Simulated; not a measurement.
# V_O in ThSiO4 (I4_1/amd), charge +1

One charge state (+1) of a vacancy in ThSiO4 (I4_1/amd), run in a cell of 96 host atoms with 1 O taken out.

Program: an electronic-structure code. Level of theory: plane-wave PAW DFT, PBEsol; relaxation and single points of a defect supercell at fixed charge in a uniform background. Results are calculated unless marked as measured.

### 1. Starting point

The cell holds 95 atoms: 16 Th, 16 Si and 63 O. Cell: a = 11.891 Å, b = 11.891 Å, c = 11.891 Å, α = 106.3°, β = 106.3°, γ = 116.0°. It derives from ThSiO4 (space group I4_1/amd). Nearest the centre at fractional (0.583, 0.672, 0.589): Si87 at 1.64 Å, Th86 at 2.36 Å, Th85 at 2.45 Å, O56 at 2.53 Å, O9 at 2.76 Å, O72 at 2.76 Å, O94 at 2.82 Å, O79 at 3.06 Å. The cell carries charge +1.

The host's dielectric constants go in as inputs: (3.70, 3.70, 3.93) for the electrons alone, (13.49, 13.49, 12.00) with the ions, computed on the host (DFPT, PBEsol).

The cell's shortest repeat is 11.9 Å.

Spin is on, and the cell's moment is fixed at 1 μB.

### 2. Relaxing the atoms, PBEsol

Each atom starts 0.05 Å or so off its site in a random direction: a symmetric start keeps its symmetry, and would miss off-centre moves and Jahn–Teller distortions. Forces are taken at the zone centre alone. The cell holds 1 electron fewer than the neutral one, with a uniform background that keeps it neutral on the whole. The electron count is odd, so at least one spin is unpaired; this run locks the moment at 1 μB.

Contents of qp1_M1.relax/input.yaml:

```yaml
crystal:
  lattice:
    - [-3.56516472, 3.56516472, 3.15100378]
    - [3.56516472, -3.56516472, 3.15100378]
    - [3.56516472, 3.56516472, -3.15100378]
  atoms:
    - { symbol: Th, position: [0.5, 0.5, 0.0] }
    - { symbol: Th, position: [0.25, 0.75, 0.5] }
    - { symbol: Si, position: [0.0, 0.0, 0.0] }
    - { symbol: Si, position: [0.75, 0.25, 0.5] }
    - { symbol: O, position: [0.166937, 0.344175, 0.177237] }
    - { symbol: O, position: [0.7397, 0.416937, 0.322763] }
    - { symbol: O, position: [0.094175, 0.416937, 0.677237] }
    - { symbol: O, position: [0.166937, 0.9897, 0.822763] }
    - { symbol: O, position: [0.655825, 0.833063, 0.822763] }
    - { symbol: O, position: [0.583063, 0.2603, 0.677237] }
    - { symbol: O, position: [0.583063, 0.905825, 0.322763] }
    - { symbol: O, position: [0.0103, 0.833063, 0.177237] }
  supercell: [2, 2, 2]
  defects: [{ vacancy: 88 }]
total_charge: 1
basis:
  ecutwfc: 420
  xc_grid: 2
hamiltonian:
  xc: pbesol
  pseudopotentials: { kind: paw, paw: { folder: soft_1 }, xc_functional: pbe }
kpoints:
  mp_grid: { grid: [1, 1, 1] }
magnetization:
  spin_polarized: true
  initial_magnetization: 1
  spin_locking: { lock_magnetization: hard }
scf:
  occupations: { method: fixed }
  max_iter: 100
output:
  forces: true
  charged_corrections:
    epsilon: [3.7, 3.7, 3.93]
    static_epsilon: [13.49, 13.49, 12.0]
    defect_position: [0.583469, 0.672088, 0.588619]
relax:
  f_tol: 0.02
  max_steps: 60
  random_displacement: { amplitude: 0.05, seed: 701 }
checkpoint:
  write: "../qp1_M1.relax.run"
  compress: false
  write_wavefunctions: true
  write_every: 100000
```

The run is started by

```bash
> dft run input.yaml --threads 4 --pin off --max-ram 17899MiB --backend cpu --events-out ev --progress --plain --runs-dir out
```

Numbers of over 12 decimals in the logs are rounded to 6 here.

Output:

```text
[... repeated set-up lines and file paths are left out, and long positions are rounded to six places ...]
Engine: dft, aarch64-unknown-linux-gnu
Pseudopotentials: kind: paw
Pseudopotential: Th, paw, valence charge 12, recommended cutoff 420 eV (normal), soft_1/Th.paw
Pseudopotential: Si, paw, valence charge 4, recommended cutoff 420 eV (normal), soft_1/Si.paw
Pseudopotential: O, paw, valence charge 6, recommended cutoff 420 eV (normal), soft_1/O.paw
Functional definition: PBEsol
  exchange = pbesol_x
  correlation = pbesol_c
Crystal: 95 atoms, lattice volume = 1281.617 Å³
Basis set: ecut = 420 eV, 25017 PW (Γ), exchange–correlation on 160×160×160 points (8 copies of the dense FFT grid, shifted against one another)
Bands: 412, of which v1, the nominal top of the filled ones, is band 317 counted from 1 (316 counted from 0)
Symmetry: 1 space group operations
k-points: 1
Non-local potential: Th, projectors of the file, l = 0: 3, l = 1: 2, l = 2: 2, l = 3: 3
Non-local potential: Si, projectors of the file, l = 0: 2, l = 1: 2, l = 2: 1
Non-local potential: O, projectors of the file, l = 0: 2, l = 1: 2, l = 2: 1
PAW form: soft (Blöchl's): semilocal exchange-correlation on the pseudo side does not see the compensation charge
PAW frozen core: Th, regenerated for the run's functional, and the local potential with it (the file was generated under x = pbe(κ = 0.804, μ = 0.219515), c = pbe(β = 0.066725))
PAW frozen core: Si, regenerated for the run's functional, and the local potential with it (the file was generated under x = pbe(κ = 0.804, μ = 0.219515), c = pbe(β = 0.066725))
PAW frozen core: O, regenerated for the run's functional, and the local potential with it (the file was generated under x = pbe(κ = 0.804, μ = 0.219515), c = pbe(β = 0.066725))
PAW one-centre angular grid: Th, 590 points (default); XC on 64 Gauss nodes
PAW one-centre angular grid: Si, 110 points (default); XC on 64 Gauss nodes
PAW one-centre angular grid: O, 110 points (default); XC on 64 Gauss nodes
Initial density: superposition of atomic densities (chi_scale 0.1, normalization cell, long waves kept (reshape's long-wave potential 0.18 eV rms))
Starting moments: Σ|m| = 1 μB on 95 of 95 sites
Initial wavefunctions: pseudopotential atomic-orbital guess
Functional: x = pbesol(κ = 0.804, μ = 0.123457), c = pbesol(β = 0.046)
SCF iter   1: F=—  HF=-254457.590476 eV  |F-HF|=—  |Δ(HF+E_count)|=         —  Δρ=3.40e-2 (↑3.33e-2 ↓3.40e-2)  dr2=9.56e1  dr2_m=8.58e-2  M=1.000 μB ∫|m|=1.070 μB  β_m=0.30  ethr=3.10e-3  ⟨swp⟩=4.0  Hψ=2640  notcnv=0  defer=184
preconditioner: auto → Resta (q_TF=auto, 2.426 Å⁻¹)  ε∞=5.6  [insulator: Δε(μ)=1.331 eV  Ē_g=11.895 eV  n_scr=312 (ndim 8)  ℏωp=25.4 eV  f_vac=0.000  ε∞_Penn≈5.6]
spin=Collinear: Resta preconditioning applied to the charge; magnetization (m = ρ↑ − ρ↓) channel mixes plain (no charge-response kernel on spin).
SCF iter   2: F=—  HF=-254443.128377 eV  |F-HF|=—  |Δ(HF+E_count)|=    1.45e1  Δρ=2.32e-2 (↑2.28e-2 ↓2.32e-2)  dr2=4.54e1  dr2_m=5.51e-2  M=1.000 μB ∫|m|=1.056 μB  β_m=0.59  ethr=3.10e-3  ⟨swp⟩=3.5  Hψ=1243  notcnv=0  defer=186
SCF iter   3: F=—  HF=-254431.448219 eV  |F-HF|=—  |Δ(HF+E_count)|=    1.17e1  Δρ=5.92e-3 (↑5.88e-3 ↓5.92e-3)  dr2=2.50e0  dr2_m=3.18e-3  M=1.000 μB ∫|m|=1.074 μB  β_m=0.62  ethr=3.10e-3  ⟨swp⟩=7.5  Hψ=1210  notcnv=0  defer=186
SCF iter   4: F=—  HF=-254431.196955 eV  |F-HF|=—  |Δ(HF+E_count)|=   2.51e-1  Δρ=2.71e-3 (↑2.71e-3 ↓2.66e-3)  dr2=3.80e-1  dr2_m=2.09e-4  M=1.000 μB ∫|m|=1.049 μB  β_m=0.78  ethr=3.94e-4  ⟨swp⟩=3.5  Hψ=1310  notcnv=0  defer=187
SCF iter   5: F=—  HF=-254431.258884 eV  |F-HF|=—  |Δ(HF+E_count)|=   6.19e-2  Δρ=6.96e-4 (↑6.96e-4 ↓6.93e-4)  dr2=3.49e-2  dr2_m=3.37e-5  M=1.000 μB ∫|m|=1.045 μB  β_m=0.87  ethr=6.00e-5  ⟨swp⟩=3.0  Hψ=1127  notcnv=0  defer=187
SCF iter   6: F=—  HF=-254431.275663 eV  |F-HF|=—  |Δ(HF+E_count)|=   1.68e-2  Δρ=3.53e-4 (↑3.51e-4 ↓3.53e-4)  dr2=5.33e-3  dr2_m=9.95e-6  M=1.000 μB ∫|m|=1.045 μB  β_m=0.85  ethr=5.52e-6  ⟨swp⟩=3.5  Hψ=1530  notcnv=0  defer=187
SCF iter   7: F=—  HF=-254431.279212 eV  |F-HF|=—  |Δ(HF+E_count)|=   3.55e-3  Δρ=2.19e-4 (↑2.15e-4 ↓2.19e-4)  dr2=1.93e-3  dr2_m=3.88e-6  M=1.000 μB ∫|m|=1.044 μB  β_m=0.73  ethr=8.43e-7  ⟨swp⟩=3.0  Hψ=1431  notcnv=0  defer=187
SCF iter   8: F=—  HF=-254431.279142 eV  |F-HF|=—  |Δ(HF+E_count)|=   7.07e-5  Δρ=3.97e-5 (↑3.97e-5 ↓3.84e-5)  dr2=8.32e-5  dr2_m=4.20e-7  M=1.000 μB ∫|m|=1.044 μB  β_m=0.87  ethr=3.05e-7  ⟨swp⟩=2.0  Hψ=1230  notcnv=0  defer=187
SCF iter   9: F=—  HF=-254431.279216 eV  |F-HF|=—  |Δ(HF+E_count)|=   7.48e-5  Δρ=2.64e-5 (↑2.53e-5 ↓2.64e-5)  dr2=2.77e-5  dr2_m=2.29e-8  M=1.000 μB ∫|m|=1.044 μB  β_m=0.76  ethr=1.31e-8  ⟨swp⟩=2.0  Hψ=1245  notcnv=0  defer=187
SCF iter  10: F=-254431.279218 eV  HF=-254431.279217 eV  |F-HF|=9.06e-7  |Δ(HF+E_count)|=   1.02e-6  Δρ=7.24e-6 (↑7.14e-6 ↓7.24e-6)  dr2=2.49e-6  dr2_m=7.14e-9  M=1.000 μB ∫|m|=1.044 μB  ethr=1.58e-9  ⟨swp⟩=4.5  Hψ=2442  notcnv=0
SCF 1 converged in 10 iterations: F = -254431.279218 eV  dr2 = 2.49e-6
  greatest PAW one-centre occupation: 0.981 electrons in one spin orbital (limit 2), on the Th atom at site 61 (counted from 0), in its partial waves of l = 0
relax step   1: F+E_penalty+E_count = -254431.27921826 eV  Δ(F+E_penalty+E_count) = +0.000e0 eV  max|allowed force component| = 3.316e0 eV/Å  Δτ_max = 0.0000 Å  (10 SCF iters, dr2 threshold 1.00e-5 eV, accepted)
[... the SCF cycles and remarks between the steps are left out from here to the last step ...]
relax step   2: F+E_penalty+E_count = -254433.06239158 eV  Δ(F+E_penalty+E_count) = -1.783e0 eV  max|allowed force component| = 1.853e0 eV/Å  Δτ_max = 0.1987 Å  (7 SCF iters, dr2 threshold 1.00e-4 eV, accepted)
relax step   3: F+E_penalty+E_count = -254434.15406225 eV  Δ(F+E_penalty+E_count) = -1.092e0 eV  max|allowed force component| = 1.955e-1 eV/Å  Δτ_max = 0.0757 Å  (6 SCF iters, dr2 threshold 1.00e-4 eV, accepted)
relax step   4: F+E_penalty+E_count = -254434.16591830 eV  Δ(F+E_penalty+E_count) = -1.186e-2 eV  max|allowed force component| = 5.801e-2 eV/Å  Δτ_max = 0.0180 Å  (6 SCF iters, dr2 threshold 2.39e-6 eV, accepted)
SCF iter   1: F=—  HF=-254434.165468 eV  |F-HF|=—  |Δ(HF+E_count)|=         —  Δρ=3.35e-4 (↑3.32e-4 ↓3.35e-4)  dr2=3.07e-3  dr2_m=1.84e-5  M=1.000 μB ∫|m|=1.035 μB  β_m=0.30  ethr=6.61e-6  ⟨swp⟩=6.0  Hψ=1630  notcnv=0  defer=187
SCF iter   2: F=—  HF=-254434.165230 eV  |F-HF|=—  |Δ(HF+E_count)|=   2.38e-4  Δρ=2.45e-4 (↑2.43e-4 ↓2.45e-4)  dr2=1.65e-3  dr2_m=9.67e-6  M=1.000 μB ∫|m|=1.035 μB  β_m=0.65  ethr=4.85e-7  ⟨swp⟩=2.0  Hψ=1042  notcnv=0  defer=187
SCF iter   3: F=—  HF=-254434.165050 eV  |F-HF|=—  |Δ(HF+E_count)|=   1.80e-4  Δρ=7.57e-5 (↑7.57e-5 ↓7.56e-5)  dr2=2.29e-4  dr2_m=5.69e-8  M=1.000 μB ∫|m|=1.035 μB  β_m=0.55  ethr=2.61e-7  ⟨swp⟩=2.0  Hψ=1154  notcnv=0  defer=185
SCF iter   4: F=—  HF=-254434.164992 eV  |F-HF|=—  |Δ(HF+E_count)|=   5.79e-5  Δρ=1.89e-5 (↑1.86e-5 ↓1.89e-5)  dr2=1.26e-5  dr2_m=3.72e-8  M=1.000 μB ∫|m|=1.035 μB  β_m=0.77  ethr=3.61e-8  ⟨swp⟩=2.0  Hψ=1167  notcnv=0  defer=180
SCF iter   5: F=—  HF=-254434.166966 eV  |F-HF|=—  |Δ(HF+E_count)|=   1.97e-3  Δρ=5.00e-6 (↑4.94e-6 ↓5.00e-6)  dr2=1.32e-6  dr2_m=2.71e-9  M=1.000 μB ∫|m|=1.035 μB  β_m=0.83  ethr=2.00e-9  ⟨swp⟩=2.0  Hψ=1153  notcnv=0  defer=178
SCF iter   6: F=—  HF=-254434.166966 eV  |F-HF|=—  |Δ(HF+E_count)|=   4.06e-7  Δρ=2.20e-6 (↑2.13e-6 ↓2.20e-6)  dr2=1.89e-7  dr2_m=5.23e-10  M=1.000 μB ∫|m|=1.035 μB  β_m=0.90  ethr=2.08e-10  ⟨swp⟩=2.0  Hψ=1151  notcnv=0  defer=178
SCF iter   7: F=—  HF=-254434.166966 eV  |F-HF|=—  |Δ(HF+E_count)|=   4.69e-8  Δρ=1.69e-6 (↑1.66e-6 ↓1.69e-6)  dr2=1.10e-7  dr2_m=1.39e-10  M=1.000 μB ∫|m|=1.035 μB  β_m=0.74  ethr=1.58e-11  ⟨swp⟩=4.0  Hψ=2466  notcnv=0
SCF iter   8: F=-254434.166966 eV  HF=-254434.166966 eV  |F-HF|=1.48e-9  |Δ(HF+E_count)|=   1.82e-8  Δρ=2.20e-7 (↑2.20e-7 ↓2.11e-7)  dr2=1.93e-9  dr2_m=1.40e-11  M=1.000 μB ∫|m|=1.035 μB  ethr=1.58e-11  ⟨swp⟩=4.0  Hψ=2305  notcnv=0
SCF 5 converged in 8 iterations: F = -254434.166966 eV  dr2 = 1.93e-9
relax step   5: F+E_penalty+E_count = -254434.16696638 eV  Δ(F+E_penalty+E_count) = -1.048e-3 eV  max|allowed force component| = 1.794e-2 eV/Å  Δτ_max = 0.0112 Å  (8 SCF iters, accepted)
NSCF: frozen V_eff on 1 k-points
the band table was solved once a step of the walk had ended and its energy, with any forces and stress, was formed, with the checks that follow a solve (3845 applications of the Hamiltonian). They found nothing against the state; [...]
SCF converged after 8 iterations
Stability checked in part: among states of this total moment the steps that led to this state did not find it unstable. No probe was made; neither looks for a lower state of another moment (fixed_total_moment; see scf.lower_state_search)
Magnetization: 1.0000 μB (317.0000 up, 316.0000 down)
Absolute magnetization: 1.0380 μB (∫|ρ↑−ρ↓|, with the PAW one-centre terms)
Spin contamination: 0.0019 ħ² per cell (⟨S²⟩ above its minimum at these occupations)
Per-site moments (μB) at R_I (Å): [(3.0092501557774323e-5, 0.974373), (0.00181629, 0.969186), (2.314903956307359e-6, 0.678159), [... 92 left out ...]
Free energy (F): -254434.166966 eV
Harris-Foulkes:  -254434.166966 eV  (|F-HF|=1.48e-9)
Internal energy: -254434.166966 eV  (E = F + TS)
E sigma→0 (E₀):  -254434.166966 eV
Fermi energy:    8.960507 (↑ 8.960507, ↓ 7.607652) eV
--- Per-component energies (eV) ---
  E_band       = -845.115444
  E_kinetic    = 14997.734256
  E_local      = -30657.683287  (includes V_loc(G=0)·N_el)
  E_nonlocal   = 6062.041260
  E_hartree    = 10849.078512
  E_xc         = -14893.373628
  E_vxc        = -9401.268640  (∫ρ·V_xc dr)
  E_paw        = -204627.982890  (= ΣΔE_a)
  E_vpaw       = -3544.145551  (= ΣTr[D̂ρ^β])
  E_aug_tail   = 0.049458  (compensation charges beyond the density's cutoff)
  E_ewald      = -36168.952466
  E_core_change = 4.921818  (= ΣΔE_core)
  E_smearing   = -0.000000  (= −TS)
  E_closure    = 0.000000  (closes the sum)
  E_deformation_potential = 17.448638  (in the stress; not in F)
  Σ components = -254434.166966   (vs F -254434.166966, Δ=0.00e0)
--- Forces (eV/Å), atoms counted from 1 ---
  atom   1  Th     0.00052834     0.00074260    -0.00071148
  atom   2  Th    -0.00084495     0.00337671     0.00177174
  [... 6 atoms left out ...]
  atom   9  O     -0.01260497    -0.00758764    -0.01538015
  [... 32 atoms left out ...]
  atom  42  O      0.00732279    -0.00387565    -0.00451164
  [... 13 atoms left out ...]
  atom  56  O     -0.01793957     0.00041630    -0.00099909
  [... 15 atoms left out ...]
  atom  72  O     -0.01325012     0.00815406    -0.01622138
  [... 6 atoms left out ...]
  atom  79  O     -0.00416446    -0.00668495     0.00305556
  [... 5 atoms left out ...]
  atom  85  Th    -0.00782620    -0.00127590    -0.00321393
  atom  86  Th     0.01199474    -0.00016177     0.00897450
  atom  87  Si    -0.00019904    -0.00100001     0.01562045
  [... 2 atoms left out ...]
  atom  90  O      0.00809243     0.00385610    -0.00426866
  [... 3 atoms left out ...]
  atom  94  O      0.00558520     0.00051867     0.01176614
  [... 1 atom left out ...]
  max |Σ_I F_I| component: 3.05e-5 eV/Å
--- Charged-cell corrections in eV (Makov–Payne, q = +1.000 e, ε = [13.490, 13.490, 12.000]) ---
  F (periodic)     = -254434.166966  (uncorrected; the corrections below are reported, never added to it)
  E_corr1          = +0.147555  (monopole, q²α_M/2ε̄L, of the cell on which ε is isotropic)
  F Makov-Payne    = -254434.019411  (F + E_corr1; no measured alignment; for a localised charge, not one spread in a band: unchecked)
  no potential alignment in this run, which stands beside a crystal: run the host's input off dft write-host-input, and read the two finished runs by dft place-levels (neither reads a slab, a wire or a sheet, whose cell leaves a vacuum)
--- Band table (eV) ---
  k-point 0 ↑: bands = ["-29.2126", "-29.1015", "-29.0139", "-28.9732", [... 404 left out ...] "13.7012", "13.7098", "13.7294", "13.7349"]
  k-point 0 ↓: bands = ["-29.1975", "-29.0846", "-29.0089", "-28.9730", [... 404 left out ...] "13.7120", "13.7158", "13.7320", "13.7407"]
--- Relaxed structure (5 steps of the walk, 5 accepted, 0 SCFs on fresh bases) ---
  F+E_penalty+E_count = -254434.16696638 eV   max|allowed force component| = 1.794e-2 eV/Å
  atoms:
    - { symbol: Th, position: [0.249440, 0.250760, 0.000397] }
    - { symbol: Th, position: [0.122948, 0.375268, 0.249183] }
    [... 6 atoms left out ...]
    - { symbol: O, position: [0.327164, 0.416639, 0.410451] }
    [... 32 atoms left out ...]
    - { symbol: O, position: [0.373098, 0.706569, 0.657721] }
    [... 13 atoms left out ...]
    - { symbol: O, position: [0.587229, 0.503268, 0.415469] }
    [... 15 atoms left out ...]
    - { symbol: O, position: [0.505637, 0.416674, 0.588939] }
    [... 6 atoms left out ...]
    - { symbol: O, position: [0.547579, 0.710507, 0.344847] }
    [... 5 atoms left out ...]
    - { symbol: Th, position: [0.755919, 0.753125, 0.496659] }
    - { symbol: Th, position: [0.625412, 0.882744, 0.756766] }
    - { symbol: Si, position: [0.496646, 0.493659, 0.496449] }
    [... 2 atoms left out ...]
    - { symbol: O, position: [0.548283, 0.706520, 0.832855] }
    [... 3 atoms left out ...]
    - { symbol: O, position: [0.785763, 0.946893, 0.660522] }
    [... 1 atom left out ...]
```

Elapsed: 2.4 min, on 4 threads of Arm Neoverse V1, shared host; peak memory 3.1 GiB; 9.3 min of CPU time.

The steps of the relaxation:

```tsv
step	energy less that of the first step (eV)	largest force component (eV/Å)
1	0.0000	3.3163
2	-1.7832	1.8527
3	-2.8748	0.1955
4	-2.8867	0.0580
5	-2.8877	0.0179
```

The atoms that moved most (Å, from the sites as typed, ahead of the random displacement, the mean shift of all atoms taken out):

```tsv
atom	dx	dy	dz	length
Th86	0.098	0.000	0.007	0.098
Th85	-0.046	0.000	0.077	0.090
O56	0.060	0.000	0.050	0.078
O90	-0.066	-0.015	0.030	0.074
O42	-0.065	0.015	0.030	0.073
O94	-0.010	0.000	-0.070	0.071
O89	0.053	-0.037	-0.025	0.070
O79	0.053	0.037	-0.025	0.069
```

The largest force component ends at 0.0179 eV/Å, within the tolerance of 0.02 eV/Å. The energy fell by 2.89 eV, counted from the randomly displaced start.

The atoms nearest to the centre after the run:

```tsv
atom	distance (Å)
Si87	1.705
Th86	2.460
O56	2.466
Th85	2.539
O94	2.753
O72	2.761
O9	2.765
O90	2.990
O42	2.994
O89	2.996
O79	3.002
```

(Part 1 of 2 ends here.)

[Logs are printed without paths, hosts, clocks, repeated set-up lines and the standing remarks that a program may print on its own settings, such as how far it seeks lower states.]

[Hosts, paths, dates, database ids (printed as entryN), source tags and the programs' standing remarks are cut or masked in the printed files.]

[A defect's name tells the site on which it was built; relaxed atoms can leave that site.]

[For some hosts the program warned that the k-mesh of the response run may be too coarse for force constants and the static dielectric constant; such warnings are not shown here.]
